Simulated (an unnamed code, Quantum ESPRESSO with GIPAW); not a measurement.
# Solid-state NMR of P2O5 by GIPAW

Aim: the magnetic shielding tensor of every site in P2O5 and the field gradients at its nuclei.

Method: DFT, PBEsol, plane-wave PAW (pslibrary 1.0.0 recipes), scalar-relativistic, GIPAW; a patched development version of the program, in Quantum ESPRESSO with GIPAW 8.0dev (patched build).

## (1) The structure

The structure is orthorhombic, space group Fdd2 (No. 43). Conventional cell: a = 8.115 Å, b = 16.314 Å, c = 5.265 Å, α = 90.00°, β = 90.00°, γ = 90.00°. P has 4 O at 1.46 to 1.60 Å nearest. O has 2 P at 1.60 Å nearest. Nearest to O lie 2 P at 1.58 to 1.60 Å. Nearest to O lie 1 P at 1.46 Å. Farther neighbours and most contacts between anions are not listed.

Structure file:

```cif
data_structure
_symmetry_space_group_name_H-M 'Fdd2'
_symmetry_Int_Tables_number 43
_cell_length_a 8.1150
_cell_length_b 16.3140
_cell_length_c 5.2650
_cell_angle_alpha 90.000
_cell_angle_beta 90.000
_cell_angle_gamma 90.000
_cell_volume 697.02
loop_
_atom_site_label
_atom_site_type_symbol
_atom_site_symmetry_multiplicity
_atom_site_Wyckoff_symbol
_atom_site_fract_x
_atom_site_fract_y
_atom_site_fract_z
_atom_site_occupancy
P1 P 16 b 0.33374 0.17541 0.74880 1
O1 O 8 a 0.25000 0.25000 0.89722 1
O2 O 16 b 0.18524 0.11136 0.72824 1
O3 O 16 b 0.91740 0.19525 0.01135 1
```

The cell is an entry of the Crystallography Open Database; it need not be the form that is stable at ambient conditions.

This structure had its atoms relaxed beforehand (DFT, PBEsol, plane-wave PAW (pslibrary 1.0.0 recipes), Quantum ESPRESSO with GIPAW), starting from the database entry, since shieldings follow bond lengths closely.

## (2) Self-consistent run

GIPAW is a response on top of the ground state, so the wavefunctions come first. Their errors pass straight into the induced current, hence the tight threshold. No empty states are asked for: the response is solved without them. The mesh has a spacing of 0.50 Å⁻¹ at most, and the FFT grid is set by hand so that the symmetry maps it on itself, as gipaw.x requires. The PAW files were made with ld1.x from the pslibrary 1.0.0 recipes, with GIPAW reconstruction switched on.

File scf.in:

```
&control
  calculation = 'scf'
  prefix = 'x'
  outdir = './tmp/'
  pseudo_dir = './'
/
&system
  ibrav = 0
  nat = 14
  ntyp = 2
  ecutwfc = 55
  ecutrho = 330
  nbnd = 40
  nr1 = 108
  nr2 = 108
  nr3 = 108
/
&electrons
  conv_thr = 1.0d-10
  mixing_beta = 0.7
  electron_maxstep = 100
/
ATOMIC_SPECIES
  P 30.974 P.pbesol-n-kjpaw_psl.1.0.0-gipaw.UPF
  O 15.999 O.pbesol-n-kjpaw_psl.1.0.0-gipaw.UPF
CELL_PARAMETERS angstrom
  0.00000000 8.15700000 2.63250000
  4.05750000 0.00000000 2.63250000
  4.05750000 8.15700000 0.00000000
ATOMIC_POSITIONS crystal
  P 0.74204196 0.76036028 0.90712839
  P 0.76036028 0.74204196 0.59046937
  P 0.34287161 0.65953063 0.50795804
  P 0.65953063 0.34287161 0.48963972
  O 0.60277782 0.60277782 0.89722218
  O 0.35277782 0.35277782 0.64722218
  O 0.97515670 0.56836417 0.80212215
  O 0.56836417 0.97515670 0.65435698
  O 0.44787785 0.59564302 0.27484330
  O 0.59564302 0.44787785 0.68163583
  O 0.87599998 0.10129910 0.73350229
  O 0.10129910 0.87599998 0.28919864
  O 0.51649771 0.96080136 0.37400002
  O 0.96080136 0.51649771 0.14870090
K_POINTS automatic
  3 3 3 0 0 0
```

Command:

```
$ mpirun -np 4 pw.x -nk 4 -in scf.in > scf.out
```

The program printed:

```text
using ibrav=0 with symmetry is DISCOURAGED, use correct ibrav instead

     bravais-lattice index     =            0
     lattice parameter (alat)  =      16.1974  a.u.
     unit-cell volume          =    1175.9368 (a.u.)^3
     number of atoms/cell      =           14
     number of atomic types    =            2
     number of electrons       =        80.00
     number of Kohn-Sham states=           40
     kinetic-energy cutoff     =      55.0000  Ry
     charge density cutoff     =     330.0000  Ry
     scf convergence threshold =      1.0E-10
     mixing beta               =       0.7000
     number of iterations used =            8  plain     mixing
     Exchange-correlation= SLA-PW-PSX-PSC
                           (   1   4  10   8   0   0   0)
[...]
P                 5.00    30.97400     P ( 1.00)
     O                 6.00    15.99900     O ( 1.00)

      4 Sym. Ops. (no inversion) found ( 2 have fractional translation)
[...]
number of k points=     8
[...]
Dense  grid:   119117 G-vectors     FFT dimensions: ( 108, 108, 108)

     Smooth grid:    64875 G-vectors     FFT dimensions: (  80,  48,  96)

     Check: negative core charge=   -0.000004

     Initial potential from superposition of free atoms

     starting charge      79.9994, renormalised to      80.0000
     Starting wfcs are   56 randomized atomic wfcs

     Self-consistent Calculation

     iteration #  1     ecut=    55.00 Ry     beta= 0.70
     Davidson diagonalization with overlap
     ethr =  1.00E-02,  avg # of iterations =  2.0

     total energy              =    -625.67277846 Ry
     estimated scf accuracy    <       4.97602418 Ry

     iteration #  2     ecut=    55.00 Ry     beta= 0.70
     Davidson diagonalization with overlap
     ethr =  6.22E-03,  avg # of iterations =  9.1

     total energy              =    -628.57093886 Ry
     estimated scf accuracy    <       4.39554509 Ry

     iteration #  3     ecut=    55.00 Ry     beta= 0.70
     Davidson diagonalization with overlap
     ethr =  5.49E-03,  avg # of iterations =  2.0

     total energy              =    -628.46253221 Ry
     estimated scf accuracy    <       1.27233883 Ry

[...]
total energy              =    -629.59849082 Ry
[...]
iteration # 39     ecut=    55.00 Ry     beta= 0.70
     Davidson diagonalization with overlap
     ethr =  1.10E-12,  avg # of iterations =  4.2

     total energy              =    -629.59849082 Ry
     estimated scf accuracy    <          1.4E-09 Ry

     iteration # 40     ecut=    55.00 Ry     beta= 0.70
     Davidson diagonalization with overlap
     ethr =  1.10E-12,  avg # of iterations =  5.4

     End of self-consistent calculation
     [one-electron energies left out]

!    total energy              =    -629.59849082 Ry
     total all-electron energy =     -4233.024226 Ry
     estimated scf accuracy    <          5.3E-12 Ry

     The total energy is the sum of the following terms:
     one-electron contribution =    -180.31514587 Ry
     hartree contribution      =     133.21884965 Ry
     xc contribution           =     -92.37193307 Ry
     ewald contribution        =    -235.13803398 Ry
     one-center paw contrib.   =    -254.99222755 Ry

     convergence has been achieved in  40 iterations
[...]
JOB DONE.
```

Elapsed: 4 min, on 4 MPI ranks of Arm Neoverse V1, shared host; peak memory 1.4 GiB.

It converged in 40 cycles to an estimated accuracy of 5e-12 Ry, on 8 irreducible k-points.

## (3) Shieldings

The job finds the current that a weak uniform field induces (applied as a long wave, q_gipaw) and the field that this current makes at each nucleus. On atoms with p or d valence electrons much of the paramagnetic part arises close to the nucleus, where the PAW partial waves rebuild the true states. pawproj makes the reconstruction use the PAW data sets' own projectors.

File nmr.in:

```
&inputgipaw
  job = 'nmr'
  prefix = 'x'
  tmp_dir = './tmp/'
  restart_mode = 'from_scratch'
  verbosity = 'low'
  q_gipaw = 0.01
  spline_ps = .true.
  conv_threshold = 1.0d-11
  use_nmr_macroscopic_shape = .false.
  pawproj(1) = .true.
  pawproj(2) = .true.
/
```

Command:

```
$ mpirun -np 4 gipaw.x -in nmr.in > nmr.out
```

The program printed:

```text
[banner, memory and clock lines left out]
[a note of our patched build left out]

     Parallelizing q-star over 1 images

     IMPORTANT: XC functional enforced from input :
     Exchange-correlation= PBESOL
                           (   1   4  10   8   0   0   0)
     Any further DFT definition will be discarded
     Please, verify this is what you really want

     Check: negative core charge=   -0.000004
[...]
alpha_pv=     44.4249 eV

     spline_ps is .false., expect some extrapolation errors

     q-space interpolation up to    66.00 Rydberg

     GIPAW job: nmr
     NMR macroscopic correction: no
[...]
Computing the magnetic susceptibility     isolve=0    ethr=  0.1000E-10
     Starting from scratch
     k-point #    1 of     8      pool #  1    cpu time:       1.7
[...]
End of magnetic susceptibility calculation

     f-sum rule (1st term):
           -76.2457          0.0000          0.0000
            -0.0000        -76.2227          0.0000
             0.0000          0.0000        -76.2113

     f-sum rule (2nd term):
            -1.9337         -0.0000          0.0000
            -0.0000         -1.9198          0.0000
            -0.0000          0.0000         -1.9479

     f-sum rule (should be   -78.1384):
           -78.1794          0.0000          0.0000
            -0.0000        -78.1425          0.0000
             0.0000          0.0000        -78.1593

[... susceptibilities left out ...]
     Contributions to the NMR chemical shifts: -------------------------------

     Macroscopic shape contribution in ppm:                    0.00
             0.0000          0.0000          0.0000
             0.0000          0.0000          0.0000
             0.0000          0.0000          0.0000

     Core contribution in ppm:

     Atom  1  P   pos: (  0.789362  1.569462  0.461434)  core sigma:         907.87
     Atom  2  P   pos: (  0.630789  1.285541  0.461434)  core sigma:         907.87
     Atom  3  P   pos: (  0.552670  0.809707  0.307868)  core sigma:         907.87
     Atom  4  P   pos: (  0.394097  1.093628  0.307868)  core sigma:         907.87
     Atom  5  O   pos: (  0.710075  1.427501  0.370263)  core sigma:         270.50
     Atom  6  O   pos: (  0.473384  0.951667  0.216698)  core sigma:         270.50
     Atom  7  O   pos: (  0.648766  1.691378  0.474063)  core sigma:         270.50
     Atom  8  O   pos: (  0.771385  1.163624  0.474063)  core sigma:         270.50
     Atom  9  O   pos: (  0.412074  0.687790  0.320497)  core sigma:         270.50
     Atom 10  O   pos: (  0.534693  1.215545  0.320497)  core sigma:         270.50
     Atom 11  O   pos: (  0.395181  1.531711  0.300158)  core sigma:         270.50
     Atom 12  O   pos: (  0.551586  0.371624  0.300158)  core sigma:         270.50
     Atom 13  O   pos: (  0.631873  0.847458  0.453724)  core sigma:         270.50
     Atom 14  O   pos: (  0.314894  1.055877  0.453724)  core sigma:         270.50

     Bare contribution in ppm:

     Atom  1  P   pos: (  0.789362  1.569462  0.461434)  bare sigma:         -38.35
[...]
Atom  2  P   pos: (  0.630789  1.285541  0.461434)  bare sigma:         -38.35
[...]
Atom  3  P   pos: (  0.552670  0.809707  0.307868)  bare sigma:         -38.35
[...]
Atom  4  P   pos: (  0.394097  1.093628  0.307868)  bare sigma:         -38.35
[...]
Atom  5  O   pos: (  0.710075  1.427501  0.370263)  bare sigma:          27.36
[...]
Atom  6  O   pos: (  0.473384  0.951667  0.216698)  bare sigma:          27.36
[...]
Atom  7  O   pos: (  0.648766  1.691378  0.474063)  bare sigma:          30.75
[...]
Atom  8  O   pos: (  0.771385  1.163624  0.474063)  bare sigma:          30.75
[...]
Atom  9  O   pos: (  0.412074  0.687790  0.320497)  bare sigma:          30.75
[...]
Atom 10  O   pos: (  0.534693  1.215545  0.320497)  bare sigma:          30.75
[...]
Atom 11  O   pos: (  0.395181  1.531711  0.300158)  bare sigma:          33.05
[...]
Atom 12  O   pos: (  0.551586  0.371624  0.300158)  bare sigma:          33.05
[...]
Atom 13  O   pos: (  0.631873  0.847458  0.453724)  bare sigma:          33.05
[...]
Atom 14  O   pos: (  0.314894  1.055877  0.453724)  bare sigma:          33.05
[...]
Diamagnetic contribution in ppm:

     Atom  1  P   pos: (  0.789362  1.569462  0.461434)  dia sigma:          -2.04
[...]
Atom  2  P   pos: (  0.630789  1.285541  0.461434)  dia sigma:          -2.04
[...]
Atom  3  P   pos: (  0.552670  0.809707  0.307868)  dia sigma:          -2.04
[...]
Atom  4  P   pos: (  0.394097  1.093628  0.307868)  dia sigma:          -2.04
[...]
Atom  5  O   pos: (  0.710075  1.427501  0.370263)  dia sigma:          18.04
[...]
Atom  6  O   pos: (  0.473384  0.951667  0.216698)  dia sigma:          18.04
[...]
Atom  7  O   pos: (  0.648766  1.691378  0.474063)  dia sigma:          18.30
[...]
Atom  9  O   pos: (  0.412074  0.687790  0.320497)  para sigma:           3.77
[...]
Atom 10  O   pos: (  0.534693  1.215545  0.320497)  para sigma:           3.77
[...]
Atom 11  O   pos: (  0.395181  1.531711  0.300158)  para sigma:          12.59
[...]
Atom 12  O   pos: (  0.551586  0.371624  0.300158)  para sigma:          12.59
[...]
Atom 13  O   pos: (  0.631873  0.847458  0.453724)  para sigma:          12.59
[...]
Atom 14  O   pos: (  0.314894  1.055877  0.453724)  para sigma:          12.59
[...]
Paramagnetic US occ-occ contribution in ppm:

     Atom  1  P   pos: (  0.789362  1.569462  0.461434)  para_oo sigma:          -4.58
[...]
Atom  2  P   pos: (  0.630789  1.285541  0.461434)  para_oo sigma:          -4.58
[...]
Atom  3  P   pos: (  0.552670  0.809707  0.307868)  para_oo sigma:          -4.58
[...]
Atom  4  P   pos: (  0.394097  1.093628  0.307868)  para_oo sigma:          -4.58
[...]
Atom  5  O   pos: (  0.710075  1.427501  0.370263)  para_oo sigma:          -3.97
[...]
Atom  6  O   pos: (  0.473384  0.951667  0.216698)  para_oo sigma:          -3.97
[...]
Atom  7  O   pos: (  0.648766  1.691378  0.474063)  para_oo sigma:          -3.99
[...]
Atom  8  O   pos: (  0.771385  1.163624  0.474063)  para_oo sigma:          -3.99
[...]
Atom  9  O   pos: (  0.412074  0.687790  0.320497)  para_oo sigma:          -3.99
[...]
Atom 10  O   pos: (  0.534693  1.215545  0.320497)  para_oo sigma:          -3.99
[...]
Atom 11  O   pos: (  0.395181  1.531711  0.300158)  para_oo sigma:          -5.50
[...]
Atom 12  O   pos: (  0.551586  0.371624  0.300158)  para_oo sigma:          -5.50
[...]
Atom 13  O   pos: (  0.631873  0.847458  0.453724)  para_oo sigma:          -5.50
[...]
Atom 14  O   pos: (  0.314894  1.055877  0.453724)  para_oo sigma:          -5.50
[...]
Paramagnetic US L_R Q_R contribution in ppm:

     Atom  1  P   pos: (  0.789362  1.569462  0.461434)  para_lq sigma:          27.78
[...]
Atom  2  P   pos: (  0.630789  1.285541  0.461434)  para_lq sigma:          27.78
[...]
Atom  3  P   pos: (  0.552670  0.809707  0.307868)  para_lq sigma:          27.78
[...]
Atom  4  P   pos: (  0.394097  1.093628  0.307868)  para_lq sigma:          27.78
[...]
Atom  5  O   pos: (  0.710075  1.427501  0.370263)  para_lq sigma:        -206.43
[...]
Atom  6  O   pos: (  0.473384  0.951667  0.216698)  para_lq sigma:        -206.43
[...]
Atom  7  O   pos: (  0.648766  1.691378  0.474063)  para_lq sigma:        -206.16
[...]
Atom  8  O   pos: (  0.771385  1.163624  0.474063)  para_lq sigma:        -206.16
[...]
Atom  9  O   pos: (  0.412074  0.687790  0.320497)  para_lq sigma:        -206.16
[...]
Atom 10  O   pos: (  0.534693  1.215545  0.320497)  para_lq sigma:        -206.16
[...]
Atom 11  O   pos: (  0.395181  1.531711  0.300158)  para_lq sigma:        -210.82
[...]
Atom 12  O   pos: (  0.551586  0.371624  0.300158)  para_lq sigma:        -210.82
[...]
Atom 13  O   pos: (  0.631873  0.847458  0.453724)  para_lq sigma:        -210.82
[...]
Atom 14  O   pos: (  0.314894  1.055877  0.453724)  para_lq sigma:        -210.82
[...]
Total NMR chemical shifts in ppm: ---------------------------------------
     (adopting the Simpson convention for anisotropy and asymmetry)-----------

     Atom  1  P   pos: (  0.789362  1.569462  0.461434)  Total sigma:         323.77
           299.6855        -26.2774        115.1614
           -21.8421        245.8127        -60.7254
           109.2924        -49.2023        425.8103

     P       1    anisotropy:    272.12    eta:    0.0759
[...]
Atom  2  P   pos: (  0.630789  1.285541  0.461434)  Total sigma:         323.77
[... its tensor is left out ...]
     Atom  3  P   pos: (  0.552670  0.809707  0.307868)  Total sigma:         323.77
[... its tensor is left out ...]
     Atom  4  P   pos: (  0.394097  1.093628  0.307868)  Total sigma:         323.77
[... its tensor is left out ...]
     Atom  5  O   pos: (  0.710075  1.427501  0.370263)  Total sigma:         100.78
            95.2709         46.7634          0.0000
            38.4688        116.2434          0.0000
             0.0000          0.0000         90.8172

     O       5    anisotropy:     73.30    eta:    0.5924
[...]
Atom  6  O   pos: (  0.473384  0.951667  0.216698)  Total sigma:         100.78
[... its tensor is left out ...]
     Atom  7  O   pos: (  0.648766  1.691378  0.474063)  Total sigma:         113.17
           122.8539        -33.9158        -22.9906
           -36.9752        113.5174         18.1310
           -27.7885         18.3261        103.1404

     O       7    anisotropy:     83.32    eta:    0.1459
[...]
Atom  8  O   pos: (  0.771385  1.163624  0.474063)  Total sigma:         113.17
[... its tensor is left out ...]
     Atom  9  O   pos: (  0.412074  0.687790  0.320497)  Total sigma:         113.17
[... its tensor is left out ...]
     Atom 10  O   pos: (  0.534693  1.215545  0.320497)  Total sigma:         113.17
[... its tensor is left out ...]
     Atom 11  O   pos: (  0.395181  1.531711  0.300158)  Total sigma:         116.98
           115.0694        -10.3915         29.1438
           -10.4520         93.3551        -14.2167
            35.0464        -20.1725        142.5186

     O      11    anisotropy:     78.08    eta:    0.1163
[...]
Atom 12  O   pos: (  0.551586  0.371624  0.300158)  Total sigma:         116.98
[... its tensor is left out ...]
     Atom 13  O   pos: (  0.631873  0.847458  0.453724)  Total sigma:         116.98
[... its tensor is left out ...]
     Atom 14  O   pos: (  0.314894  1.055877  0.453724)  Total sigma:         116.98
[... its tensor is left out ...]
```

Wall time 17 min (4 MPI ranks); peak memory 1.2 GiB.

The f-sum rule is met to 0.041 of 78.1 (0.05 %). Converged shieldings require that this miss be small, but a small miss does not prove them.

From the symmetric part of each tensor, with principal values σ11 ≤ σ22 ≤ σ33: σ_iso is their mean, the span is σ33 − σ11 and the skew 3(σ_iso − σ22)/span. (gipaw.x prints an anisotropy in another convention.)

```csv
site,atom no.,atoms in cell,σ_iso (ppm),span (ppm),skew
P,1,4,323.8,279.0,0.90
O(1),5,2,100.8,87.8,0.34
O(2),7,4,113.2,87.4,0.81
O(3),11,4,117.0,81.1,0.85
```

The macroscopic shape term is switched off. For a spherical sample the valence susceptibility of this run would add about 8 ppm to every site, a rough estimate, since the susceptibility converges slowly and lacks part of the PAW terms. Differences within the crystal don't depend on it, but shieldings of different compounds can't be compared to better than a few ppm without it.

In this run the largest span is that of P (site symmetry 1), with principal values 226.2, 239.9 and 505.2 ppm. On O(3) the most shielded direction lies 5° off its short bond to P: a field along the bond can't mix the bonding orbital with those across it, so the paramagnetic term is smallest there.

(Continued in part 2 of 2.)

[Banner, clock, file and message-heading lines were taken out of the pw.x and gipaw.x logs.]

[Logs are printed without paths, hosts, clocks, repeated set-up lines and the standing remarks that a program may print on its own settings, such as how far it seeks lower states.]

[Hosts, paths, dates, database ids (printed as entryN), source tags and the programs' standing remarks are cut or masked in the printed files.]

[Where no reference line passes its bar on scatter, no shift is given, so a measured shift of this compound may stand uncompared.]
